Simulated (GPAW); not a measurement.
Consider HgO (P3_121).

```xyz
6
Lattice="3.6150 0.0000 0.0000 -1.8075 3.1307 0.0000 0.0000 0.0000 8.8354" Properties=species:S:1:pos:R:3 pbc="T T T"
Hg    2.7464    0.0000    7.3628
Hg   -1.3732    2.3785    1.4726
Hg    0.4343    0.7522    4.4177
O     1.6607    0.0000    2.9451
O    -0.8304    1.4382    5.8902
O     0.9771    1.6925    0.0000
```

Absorber: atom 4, with 2 Hg at 2.06 Å (bent, 107°, site symmetry 2). Method: GPAW, LDA, full core hole (charged cell), 18-atom cell with 6.3 Å between holes, 3×3×2 k points, dipole transitions, Gaussian full width 0.9 eV up to 4 eV, rising linearly to 3.5 eV at 25 eV, without spin-orbit coupling.

**Question.** Predict the near-edge structure at the O K edge.

Main maxima up to 24 eV above the zero (height): 2.1 eV (2.84), 4.5 eV (1.11), 5.9 eV (1.49), 9.4 eV (0.56), 11.8 eV (0.60) and 21.4 eV (1.42). A K edge sees empty p states on the absorber. The total-energy difference plus the lowest empty eigenvalue puts the zero at 533.31 eV. One term is added: -8.83 eV, since the hole is spin-paired here and a spin-polarised one costs that much less in the free atom (computed apart). The photon energy is then 524.48 eV. The functional and the charged cell's background leave an error in such absolute values: in the free atom LDA prices this hole 4.1 eV below PBE (computed apart), and PBE is itself good to a few eV.

The O K spectrum (energy from the lowest empty level; intensity scaled to a mean of 1 over the first 20 eV; polarised curves are means over the symmetry-equivalent atoms):

| E (eV) | isotropic | ε ⊥ c | ε ∥ c |
| --- | --- | --- | --- |
| -2.0 | 0.00 | 0.00 | 0.00 |
| -1.5 | 0.00 | 0.00 | 0.00 |
| -1.0 | 0.00 | 0.00 | 0.00 |
| -0.5 | 0.07 | 0.10 | 0.00 |
| 0.0 | 0.38 | 0.55 | 0.03 |
| 0.5 | 0.95 | 1.22 | 0.40 |
| 1.0 | 1.69 | 1.71 | 1.65 |
| 1.5 | 2.14 | 1.68 | 3.06 |
| 2.0 | 2.83 | 1.78 | 4.94 |
| 2.5 | 2.40 | 1.77 | 3.66 |
| 3.0 | 2.06 | 1.98 | 2.21 |
| 3.5 | 1.53 | 1.14 | 2.32 |
| 4.0 | 1.05 | 0.89 | 1.36 |
| 4.5 | 1.11 | 1.23 | 0.87 |
| 5.0 | 1.04 | 1.22 | 0.69 |
| 5.5 | 1.31 | 1.36 | 1.21 |
| 6.0 | 1.46 | 1.42 | 1.54 |
| 6.5 | 1.03 | 0.97 | 1.16 |
| 7.0 | 0.70 | 0.62 | 0.86 |
| 7.5 | 0.56 | 0.51 | 0.66 |
| 8.0 | 0.49 | 0.49 | 0.49 |
| 8.5 | 0.49 | 0.52 | 0.43 |
| 9.0 | 0.54 | 0.58 | 0.47 |
| 9.5 | 0.56 | 0.58 | 0.52 |
| 10.0 | 0.52 | 0.49 | 0.58 |
| 10.5 | 0.50 | 0.40 | 0.69 |
| 11.0 | 0.54 | 0.40 | 0.84 |
| 11.5 | 0.60 | 0.43 | 0.93 |
| 12.0 | 0.60 | 0.44 | 0.92 |
| 12.5 | 0.56 | 0.43 | 0.82 |
| 13.0 | 0.54 | 0.45 | 0.71 |
| 13.5 | 0.56 | 0.51 | 0.65 |
| 14.0 | 0.61 | 0.60 | 0.64 |
| 14.5 | 0.66 | 0.67 | 0.64 |
| 15.0 | 0.69 | 0.71 | 0.64 |
| 15.5 | 0.71 | 0.74 | 0.64 |
| 16.0 | 0.74 | 0.79 | 0.62 |
| 16.5 | 0.79 | 0.87 | 0.61 |
| 17.0 | 0.86 | 0.98 | 0.61 |
| 17.5 | 0.96 | 1.11 | 0.66 |
| 18.0 | 1.07 | 1.23 | 0.74 |
| 18.5 | 1.16 | 1.32 | 0.83 |
| 19.0 | 1.22 | 1.38 | 0.91 |
| 19.5 | 1.27 | 1.42 | 0.97 |
| 20.0 | 1.31 | 1.46 | 1.02 |
| 20.5 | 1.36 | 1.50 | 1.09 |
| 21.0 | 1.41 | 1.53 | 1.15 |
| 21.5 | 1.42 | 1.52 | 1.21 |
| 22.0 | 1.39 | 1.46 | 1.25 |
| 22.5 | 1.30 | 1.33 | 1.24 |
| 23.0 | 1.18 | 1.17 | 1.19 |
| 23.5 | 1.03 | 1.00 | 1.09 |
| 24.0 | 0.89 | 0.85 | 0.97 |
| 24.5 | 0.76 | 0.72 | 0.85 |
| 25.0 | 0.67 | 0.63 | 0.75 |
| 25.5 | 0.61 | 0.57 | 0.68 |
| 26.0 | 0.57 | 0.54 | 0.65 |
| 26.5 | 0.56 | 0.52 | 0.64 |
| 27.0 | 0.55 | 0.51 | 0.65 |
| 27.5 | 0.56 | 0.51 | 0.67 |
| 28.0 | 0.57 | 0.51 | 0.69 |
| 28.5 | 0.59 | 0.53 | 0.70 |
| 29.0 | 0.61 | 0.56 | 0.71 |
| 29.5 | 0.63 | 0.58 | 0.71 |
| 30.0 | 0.65 | 0.61 | 0.72 |
| 30.5 | 0.67 | 0.64 | 0.73 |
| 31.0 | 0.68 | 0.65 | 0.75 |
| 31.5 | 0.70 | 0.65 | 0.78 |
| 32.0 | 0.71 | 0.65 | 0.82 |

The holes are only 6.3 Å apart, so the shape is probably not converged with cell size; no larger cell was run here. The mesh is coarse (0.39 Å⁻¹ between points), so small maxima may be mesh ripples. Lifetime broadening is put in by hand, and intensities beyond about 20 eV depend on it and on the partial waves. The structure is a computed Materials Project entry and may be a hypothetical form.

What the underlying runs cost (GPAW, LDA, HgO, cutoff 500 eV), all on 4 MPI ranks of Intel Xeon Platinum 8488C (Sapphire Rapids), shared host:

| run | atoms | k-mesh | spectrum's k-mesh | empty bands | core hole | wall time |
| --- | --- | --- | --- | --- | --- | --- |
| SCF | 6 | 8×8×3 | – | – | – | 55 s |
| core-level spectrum | 18 | 2×2×2 | 3×3×2 | 181 | FCH | 3 min |

[Banner, clock and machine lines of the logs are left out without a mark of their own.]

[Logs are printed without paths, hosts, clocks, repeated set-up lines and the standing remarks that a program may print on its own settings, such as how far it seeks lower states.]

[Hosts, paths, dates, database ids (printed as entryN), source tags and the programs' standing remarks are cut or masked in the printed files.]

[Lists of maxima count a maximum above −3 eV only where it reaches 4 % of the highest in the window and stands out from its surroundings by 2 % of it (1.5 % where it reaches 55 %); shoulders and weaker maxima are passed over, and of the rest the first, up to two pre-edge ones and the few strongest are named.]
